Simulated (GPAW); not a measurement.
# Near-edge structure at the N K edge of RuN (F-43m)

What does one-electron theory with a core hole give for the N K edge of RuN (F-43m)?

Main program and level: GPAW 26.7.0; X-ray absorption from dipole matrix elements to empty bands, plane-wave PAW LDA.

### Step 1. Starting point

The structure is cubic, space group F-43m (No. 216). The conventional cell has a = 4.564 Å, b = 4.564 Å, c = 4.564 Å, α = 90.00°, β = 90.00°, γ = 90.00°. Ru has 4 N at 1.98 Å nearest. Nearest to N lie 4 Ru at 1.98 Å. Farther neighbours and most contacts between anions are not listed.

### Step 2. The field without a hole

A plain self-consistent run shows whether there is a gap, which decides the set-up of the core-hole run.

Input file scf.py:

```python
import numpy as np
from ase import Atoms
from ase.parallel import parprint, paropen
from gpaw import GPAW, PW, FermiDirac, Mixer, MixerDif, setup_paths
from gpaw.test import gen
setup_paths.insert(0, '.')
gen('N', name='nch1s', xcname='LDA', corehole=(1, 0, 0), write_xml=True)
from gpaw.mpi import world
world.barrier()

atoms = Atoms('RuN',
    cell=[[0, 2.282137, 2.282137],
     [2.282137, 0, 2.282137],
     [2.282137, 2.282137, 0]],
    scaled_positions=[[0, 0, 0],
     [0.25, 0.25, 0.25]],
    pbc=True)
atoms.calc = calc = GPAW(legacy_gpaw=True, mode=PW(500, force_complex_dtype=True), xc='LDA', setups={1: 'nch1s'},
    kpts={'size': (9, 9, 9), 'gamma': True}, occupations=FermiDirac(0.05),
    charge=0, mixer=Mixer(0.1, 5, 50), maxiter=150,
    convergence={'density': 0.0001, 'eigenstates': 1e-6}, txt='scf.txt')
energy = atoms.get_potential_energy() + calc.get_reference_energy()
ef = calc.get_fermi_level()
out = dict(energy=energy, fermi=ef, forces=atoms.get_forces().tolist())
parprint(f'all-electron energy {energy:.4f} eV, Fermi level {ef:.4f} eV')
ev = np.array([[calc.get_eigenvalues(k, s) for k in range(len(calc.get_ibz_k_points()))] for s in range(calc.get_number_of_spins())])
out['homo'], out['lumo'], out['counts'] = ev[ev < ef].max(), ev[ev > ef].min(), sorted(set((ev < ef).sum((0, 2)).tolist()))
out['filled'] = (ev[:, 0] < ef).sum(1).tolist()
import json
with paropen('out.json', 'w') as f:
    json.dump(out, f)
```

Launch:

```console
> OMP_NUM_THREADS=1 mpirun -n 2 gpaw python scf.py
```

Numbers of over 12 decimals in the logs are rounded to 6 here.

What it wrote:

```text
Input parameters:
  convergence: {density: 0.0001,
                eigenstates: 1e-06}
  kpts: {gamma: True,
         size: (9, 9, 9)}
  maxiter: 150
  mixer: {backend: pulay,
          beta: 0.1,
          method: separate,
          nmaxold: 5,
          weight: 50}
  mode: {ecut: 500.0,
         force_complex_dtype: True,
         name: pw}
  occupations: {fixmagmom: False,
                name: fermi-dirac,
                width: 0.05}
  setups: {1: nch1s}

Initialize ...

[... PAW data sets ...]

Reference energy: -124594.289399  # eV

Spin-paired calculation

[... convergence settings ...]
Symmetries present (total): 24
  [... symmetry matrices ...]

729 k-points: 9 x 9 x 9 Monkhorst-Pack grid
35 k-points in the irreducible part of the Brillouin zone
       k-points in crystal coordinates                weights
   0:     0.00000000    0.00000000    0.00000000          1/729
   1:     0.11111111    0.11111111    0.00000000          6/729
   2:     0.11111111    0.11111111    0.11111111          8/729
   3:     0.22222222    0.11111111    0.11111111         12/729
   4:     0.22222222    0.22222222    0.00000000          6/729
   5:     0.22222222    0.22222222    0.11111111         24/729
   6:     0.22222222    0.22222222    0.22222222          8/729
   7:     0.33333333    0.22222222    0.11111111         24/729
   8:     0.33333333    0.22222222    0.22222222         24/729
   9:     0.33333333    0.33333333   -0.33333333         12/729
          ...
  34:     0.44444444    0.44444444    0.44444444          8/729

Wave functions: Plane wave expansion
  Cutoff energy: 500.000 eV
  Number of coefficients (min, max): 585, 620
  Pulay-stress correction: 0.000000 eV/Ang^3 (de/decut=0.000000)
  Using FFTW library
  Wavefunction extrapolation:
    Improved wavefunction reuse through dual PAW basis

Occupation numbers: Fermi-Dirac:
  width: 0.0500  # eV

Eigensolver
   Davidson(niter=2)

Densities:
  Coarse grid: 18*18*18 grid
  Fine grid: 36*36*36 grid
  Total Charge: 0.000000

Density mixing:
  Method: separate
  Backend: pulay
  Linear mixing parameter: 0.1
  old densities: 5
  Width of damping distribution: 1.1
  Damping of long wavelength oscillations: 50

[... Hamiltonian set-up ...]
Number of atoms: 2
Number of atomic orbitals: 17
Number of bands in calculation: 17
Number of valence electrons: 21
Bands to converge: occupied

... initialized

Initializing position-dependent things.

Density initialized from atomic densities
Creating initial wave functions:
  17 bands from LCAO basis set

           N
       Ru

Atomic positions and initial magnetic moments

Positions:
   0 Ru     0.000000    0.000000    0.000000    ( 0.0000,  0.0000,  0.0000)
   1 N      1.141069    1.141069    1.141069    ( 0.0000,  0.0000,  0.0000)

Unit cell:
           periodic     x           y           z      points  spacing
  1. axis:    yes    0.000000    2.282137    2.282137    18     0.1464
  2. axis:    yes    2.282137    0.000000    2.282137    18     0.1464
  3. axis:    yes    2.282137    2.282137    0.000000    18     0.1464

  Lengths:   3.227429   3.227429   3.227429
  Angles:   60.000000  60.000000  60.000000

Effective grid spacing dv^(1/3) = 0.1597

iter:   1   -21.382384
iter:   2   -19.997209   -1.53  -1.12
iter:   3   -19.308152   -1.56  -1.29
iter:   4   -19.296533   -3.12  -1.59
iter:   5   -19.230918   -2.57  -1.67
iter:   6   -19.229615   -4.48  -2.47
iter:   7   -19.230273c  -3.59  -2.65
iter:   8   -19.228595c  -4.36  -2.56
iter:   9   -19.228592c  -6.10c -3.41
iter:  10   -19.228569c  -5.80  -3.51
iter:  11   -19.228569c  -6.66c -4.20c

Converged after 11 iterations.

Dipole moment: (-1.323731, -1.323731, -1.323731) |e|*Ang

Energy contributions relative to reference atoms: (reference = -124594.289399)

Kinetic:         +0.906484
Potential:       -4.912753
External:        +0.000000
XC:             -14.709081
Entropy (-ST):   -0.006844
Local:           -0.509797
SIC:             +0.000000
--------------------------
Free energy:    -19.231991
Extrapolated:   -19.228569

Showing only first 2 kpts
 Kpt  Band  Eigenvalues  Occupancy
  0     8      8.22764    2.00000
  0     9      8.22764    2.00000
  0    10     11.02734    0.00000
  0    11     14.14805    0.00000

  1     8      7.92588    2.00000
  1     9      8.33303    2.00000
  1    10     11.73210    0.00000
  1    11     13.90481    0.00000

Fermi level: 9.81182

No gap
No difference between direct/indirect transitions

Forces in eV/Ang:
  0 Ru    0.00000    0.00000    0.00000
  1 N    -0.00000   -0.00000   -0.00000
Scalar-relativistic atomic LDA calculation for N (Nitrogen, Z=7)
Core hole in 1s state (1s occupation: 2.0)
300 radial gridpoints.
|------------------------------------------------|
|------------------------------------------------|
[... the atom generator's iteration count ...]

Energy contributions:
-------------------------
Kinetic:      +53.816217
XC:            -6.142385
Potential:   -101.727472
-------------------------
Total:        -54.053639

state      eigenvalue         ekin         rmax
-----------------------------------------------
1s^2.0 :   -14.019608    21.782698        0.149
2s^2.0 :    -0.676924     2.368146        1.016
2p^3.0 :    -0.265967     1.838177        0.965
-----------------------------------------------
(units: Bohr and Hartree)

Generating PAW setup
Kinetic energy of the core from tauc = 43.592016
Cutoffs:
rc(s)=1.140
rc(p)=1.000
rc(d)=1.090
rc(vbar)=1.120
rc(comp)=1.090
rc(nct)=1.140

Kinetic energy of the core states: 43.565395
Charge: 0.0
Core electrons: 2.0
Valence electrons: 5.0
Pseudo-core charge: 0.013034
Shape function alpha=8.417
Pseudo-electron charge 5.012684
state    eigenvalue         norm
--------------------------------
2s(2) :    -0.676924     1.071713
*s    :     0.323076
2p(3) :    -0.265967     0.952074
*p    :     0.734033
*d    :     0.000000
--------------------------------

Diagonalizing with gridspacing h=0.050

state   all-electron     PAW
-------------------------------
2s:      -0.676924    -0.677975
2p:      -0.265967    -0.268121
*d:                    0.048644
*f:                    0.076426
-------------------------------
all-electron energy -124613.5180 eV, Fermi level 9.8118 eV
```

The job ended after 5.8 s (2 MPI ranks of Arm Neoverse V2, shared host; peak memory 0.17 GiB; 12 s of CPU time).

The mesh shows no gap, so the system is treated as a metal and the core electron is put at the Fermi level (neutral cell).

### Step 3. Spectrum without a core hole, N atom 2

This cheap baseline ignores the attraction of the hole: it shows the absorber's empty states as they are in the ground state. The data set with a hole of occupation 0 only carries the core orbital.

The absorber has 4 Ru at 1.98 Å (tetrahedral, site symmetry -43m).

Input file xas.py:

```python
import numpy as np
from ase import Atoms
from ase.parallel import parprint, paropen
from gpaw import GPAW, PW, FermiDirac, Mixer, MixerDif, setup_paths
from gpaw.test import gen
setup_paths.insert(0, '.')
gen('N', name='nch1s', xcname='LDA', corehole=(1, 0, 0), write_xml=True)
from gpaw.mpi import world
world.barrier()

atoms = Atoms('RuN',
    cell=[[0, 2.282137, 2.282137],
     [2.282137, 0, 2.282137],
     [2.282137, 2.282137, 0]],
    scaled_positions=[[0, 0, 0],
     [0.25, 0.25, 0.25]],
    pbc=True)
atoms.calc = calc = GPAW(legacy_gpaw=True, mode=PW(500, force_complex_dtype=True), xc='LDA', setups={1: 'nch1s'},
    kpts={'size': (13, 13, 13), 'gamma': True}, occupations=FermiDirac(0.1),
    charge=0, mixer=Mixer(0.1, 5, 50), maxiter=150,
    convergence={'density': 0.0001, 'eigenstates': 1e-6}, txt='scf.txt')
energy = atoms.get_potential_energy() + calc.get_reference_energy()
ef = calc.get_fermi_level()
out = dict(energy=energy, fermi=ef, forces=atoms.get_forces().tolist())
parprint(f'all-electron energy {energy:.4f} eV, Fermi level {ef:.4f} eV')
ev = np.array([[calc.get_eigenvalues(k, s) for k in range(len(calc.get_ibz_k_points()))] for s in range(calc.get_number_of_spins())])
out['homo'], out['lumo'], out['counts'] = ev[ev < ef].max(), ev[ev > ef].min(), sorted(set((ev < ef).sum((0, 2)).tolist()))
out['filled'] = (ev[:, 0] < ef).sum(1).tolist()

from ase.units import Ha
from gpaw.xas import dipole_matrix_elements
nb = int(calc.get_number_of_electrons() / 2) + 23
top = nb
nscf = calc.fixed_density(kpts={'size': (8, 8, 8), 'gamma': True},
    convergence={'eigenstates': 1.0}, txt='nscf.txt')
nscf.diagonalize_full_hamiltonian(nbands=nb)
cell = atoms.cell.array
ops = [cell.T @ U.T @ np.linalg.inv(cell.T) for U in nscf.wfs.kd.symmetry.op_scc]
E = np.arange(-25, 34, 0.1)
fwhm = np.interp(E, [4, 25], [0.9, 3.5])
Y, X, zero, highest = 0, 0, 1e9, 1e9
for spin in range(nscf.get_number_of_spins()):
    wfs = nscf.wfs
    A = dipole_matrix_elements(wfs.setups[1])
    eps = np.zeros((wfs.kd.nibzkpts, nb))
    d = np.zeros((3, A.shape[1], wfs.kd.nibzkpts, nb), complex)
    for kpt in wfs.kpt_u:
        if kpt.s == spin and 1 in kpt.P_ani:
            eps[kpt.k] = kpt.eps_n * Ha
            d[:, :, kpt.k] = (kpt.weight * wfs.nspins / 2) ** 0.5 * np.inner(A, kpt.P_ani[1])
    world.sum(eps)
    world.sum(d)
    T = np.einsum('amkn,bmkn->abkn', d, d.conj()).real
    T = sum(np.einsum('ai,ijkn,bj->abkn', R, T, R) for R in ops) / len(ops)
    empty = eps > ef
    zero, highest = min(zero, eps[empty].min()), min(highest, eps[:, top - 1].min())
    lines = [(eps, T, empty)] if spin == 0 else lines + [(eps, T, empty)]
for eps, T, empty in lines:
    f = np.einsum('aakn->akn', T).reshape(3, -1)
    x = eps.ravel() - zero
    w = np.interp(x, E, fwhm) / 2.35482
    g = np.exp(-0.5 * ((E[:, None] - x) / w) ** 2) / (w * (2 * np.pi) ** 0.5)
    Y = Y + (f * empty.ravel()) @ g.T
    X = X + (f * ~empty.ravel()) @ g.T
out.update(E=E.round(2).tolist(), xas=Y.tolist(), xes=X.tolist(), zero=zero, valid=highest - zero, nk=len(eps), nb=nb)
for i in range(0, len(E), 10):
    parprint(f'{E[i]:7.2f}', *(f'{v:10.3e}' for v in Y[:, i]))
import json
with paropen('out.json', 'w') as f:
    json.dump(out, f)
```

Launch:

```console
> OMP_NUM_THREADS=1 mpirun -n 2 gpaw python xas.py
```

What it wrote:

```text
Input parameters:
  convergence: {density: 0.0001,
                eigenstates: 1e-06}
  kpts: {gamma: True,
         size: (13, 13, 13)}
  maxiter: 150
  mixer: {backend: pulay,
          beta: 0.1,
          method: separate,
          nmaxold: 5,
          weight: 50}
  mode: {ecut: 500.0,
         force_complex_dtype: True,
         name: pw}
  occupations: {fixmagmom: False,
                name: fermi-dirac,
[...]
*p    :     0.734033
*d    :     0.000000
--------------------------------

Diagonalizing with gridspacing h=0.050

state   all-electron     PAW
-------------------------------
2s:      -0.676924    -0.677975
2p:      -0.265967    -0.268121
*d:                    0.048644
*f:                    0.076426
-------------------------------
all-electron energy -124613.5177 eV, Fermi level 9.8099 eV
[...]
32.00  9.947e-05  9.947e-05  9.947e-05
  33.00  1.056e-04  1.056e-04  1.056e-04
[key lines of the parts left out:]
Converged after 11 iterations.
Dipole moment: (-1.324784, -1.324784, -1.324784) |e|*Ang
Free energy:    -19.248666
Fermi level: 9.80991
```

Wall time 19 s (2 MPI ranks); peak memory 0.23 GiB; 39 s of CPU time.

The N K spectrum, N atom 2, no core hole (energy from the lowest empty level; intensity scaled to a mean of 1 over the first 20 eV):

| E (eV) | intensity |
| --- | --- |
| -2.0 | 0.00 |
| -1.4 | 0.00 |
| -0.8 | 0.04 |
| -0.2 | 0.39 |
| 0.4 | 0.68 |
| 1.0 | 1.32 |
| 1.6 | 1.99 |
| 2.2 | 3.25 |
| 2.8 | 3.45 |
| 3.4 | 2.49 |
| 4.0 | 2.05 |
| 4.6 | 0.76 |
| 5.2 | 0.38 |
| 5.8 | 0.38 |
| 6.4 | 0.31 |
| 7.0 | 0.45 |
| 7.6 | 0.49 |
| 8.2 | 0.60 |
| 8.8 | 1.02 |
| 9.4 | 1.30 |
| 10.0 | 1.13 |
| 10.6 | 0.90 |
| 11.2 | 0.87 |
| 11.8 | 0.99 |
| 12.4 | 1.12 |
| 13.0 | 1.12 |
| 13.6 | 1.04 |
| 14.2 | 0.97 |
| 14.8 | 0.90 |
| 15.4 | 0.76 |
| 16.0 | 0.56 |
| 16.6 | 0.38 |
| 17.2 | 0.28 |
| 17.8 | 0.25 |
| 18.4 | 0.27 |
| 19.0 | 0.30 |
| 19.6 | 0.35 |
| 20.2 | 0.41 |
| 20.8 | 0.50 |
| 21.4 | 0.61 |
| 22.0 | 0.70 |
| 22.6 | 0.76 |
| 23.2 | 0.78 |
| 23.8 | 0.76 |
| 24.4 | 0.74 |
| 25.0 | 0.73 |
| 25.6 | 0.72 |
| 26.2 | 0.71 |
| 26.8 | 0.69 |
| 27.4 | 0.64 |
| 28.0 | 0.58 |
| 28.6 | 0.52 |
| 29.2 | 0.49 |
| 29.8 | 0.48 |
| 30.4 | 0.50 |
| 31.0 | 0.53 |
| 31.6 | 0.57 |

Main maxima below 24 eV (height): 2.5 eV (3.68), 9.4 eV (1.30), 12.7 eV (1.14) and 23.2 eV (0.78). A K edge sees empty p states; the first features are N p mixed into the empty d states of the Ru neighbours, and the broad ones above probably into the cations' higher empty bands.

The same matrix elements for filled bands give the N K emission of N atom 2 (ground-state approximation; energy from the lowest empty level, largest value 1):

| E (eV) | emission |
| --- | --- |
| -24.00 | 0.00 |
| -23.25 | 0.00 |
| -22.50 | 0.00 |
| -21.75 | 0.00 |
| -21.00 | 0.00 |
| -20.25 | 0.00 |
| -19.50 | 0.00 |
| -18.75 | 0.00 |
| -18.00 | 0.00 |
| -17.25 | 0.00 |
| -16.50 | 0.00 |
| -15.75 | 0.00 |
| -15.00 | 0.00 |
| -14.25 | 0.00 |
| -13.50 | 0.00 |
| -12.75 | 0.00 |
| -12.00 | 0.00 |
| -11.25 | 0.00 |
| -10.50 | 0.00 |
| -9.75 | 0.00 |
| -9.00 | 0.00 |
| -8.25 | 0.03 |
| -7.50 | 0.37 |
| -6.75 | 0.85 |
| -6.00 | 0.96 |
| -5.25 | 0.63 |
| -4.50 | 0.21 |
| -3.75 | 0.01 |
| -3.00 | 0.04 |
| -2.25 | 0.07 |
| -1.50 | 0.08 |
| -0.75 | 0.12 |
| 0.00 | 0.11 |
| 0.75 | 0.01 |
| 1.50 | 0.00 |
| 2.25 | 0.00 |
| 3.00 | 0.00 |

Emission maxima: -6.2 eV (1.00) and -0.4 eV (0.15).

### Step 4. Supercell without a hole, the energy reference

The photon energy needs a difference of total energies, so the cell and mesh of the coming hole run are first run without a hole.

scf.py, as its differences from that of step 2:

```diff
@@ -10,11 +10,21 @@
 
-atoms = Atoms('RuN',
-    cell=[[0, 2.282137, 2.282137],
-     [2.282137, 0, 2.282137],
-     [2.282137, 2.282137, 0]],
+atoms = Atoms('Ru6N6',
+    cell=[[2.282137, 4.564274, 2.282137],
+     [4.564274, -2.282137, -2.282137],
+     [-2.282137, 4.564274, -2.282137]],
     scaled_positions=[[0, 0, 0],
-     [0.25, 0.25, 0.25]],
+     [0.5, 0.33333333, 0.16666667],
+     [0, 0.66666667, 0.33333333],
+     [0, 0.33333333, 0.66666667],
+     [0.5, 0.66666667, 0.83333333],
+     [0.5, 0, 0.5],
+     [0.375, 0, 0.875],
+     [0.875, 0.33333333, 0.04166667],
+     [0.375, 0.66666667, 0.20833333],
+     [0.375, 0.33333333, 0.54166667],
+     [0.875, 0.66666667, 0.70833333],
+     [0.875, 0, 0.375]],
     pbc=True)
-atoms.calc = calc = GPAW(legacy_gpaw=True, mode=PW(500, force_complex_dtype=True), xc='LDA', setups={1: 'nch1s'},
-    kpts={'size': (9, 9, 9), 'gamma': True}, occupations=FermiDirac(0.05),
+atoms.calc = calc = GPAW(legacy_gpaw=True, mode=PW(500, force_complex_dtype=True), xc='LDA', setups={6: 'nch1s'},
+    kpts={'size': (3, 4, 4), 'gamma': True}, occupations=FermiDirac(0.1),
     charge=0, mixer=Mixer(0.1, 5, 50), maxiter=150,
```

Launch:

```console
> OMP_NUM_THREADS=1 mpirun -n 2 gpaw python scf.py
```

What it wrote:

```text
Input parameters:
  convergence: {density: 0.0001,
                eigenstates: 1e-06}
  kpts: {gamma: True,
         size: (3, 4, 4)}
  maxiter: 150
  mixer: {backend: pulay,
          beta: 0.1,
          method: separate,
          nmaxold: 5,
          weight: 50}
  mode: {ecut: 500.0,
         force_complex_dtype: True,
         name: pw}
  occupations: {fixmagmom: False,
                name: fermi-dirac,
[...]
2s(2) :    -0.676924     1.071713
*s    :     0.323076
2p(3) :    -0.265967     0.952074
*p    :     0.734033
*d    :     0.000000
--------------------------------

Diagonalizing with gridspacing h=0.050

state   all-electron     PAW
-------------------------------
2s:      -0.676924    -0.677975
2p:      -0.265967    -0.268121
*d:                    0.048644
*f:                    0.076426
-------------------------------
all-electron energy -747681.1205 eV, Fermi level 9.8074 eV
[key lines of the parts left out:]
Converged after 12 iterations.
Dipole moment: (4.086253, -0.229419, 4.086253) |e|*Ang
Free energy:   -115.505305
Fermi level: 9.80737
```

The job ended after 59 s (2 MPI ranks; peak memory 0.32 GiB; 2 min of CPU time).

Reference energy: -747681.120 eV with the cores included.

[end of part 1 of 2]

[Banner, clock and machine lines of the logs are left out without a mark of their own.]

[Logs are printed without paths, hosts, clocks, repeated set-up lines and the standing remarks that a program may print on its own settings, such as how far it seeks lower states.]

[Hosts, paths, dates, database ids (printed as entryN), source tags and the programs' standing remarks are cut or masked in the printed files.]

[Lists of maxima count a maximum above −3 eV only where it reaches 4 % of the highest in the window and stands out from its surroundings by 2 % of it (1.5 % where it reaches 55 %); shoulders and weaker maxima are passed over, and of the rest the first, up to two pre-edge ones and the few strongest are named.]
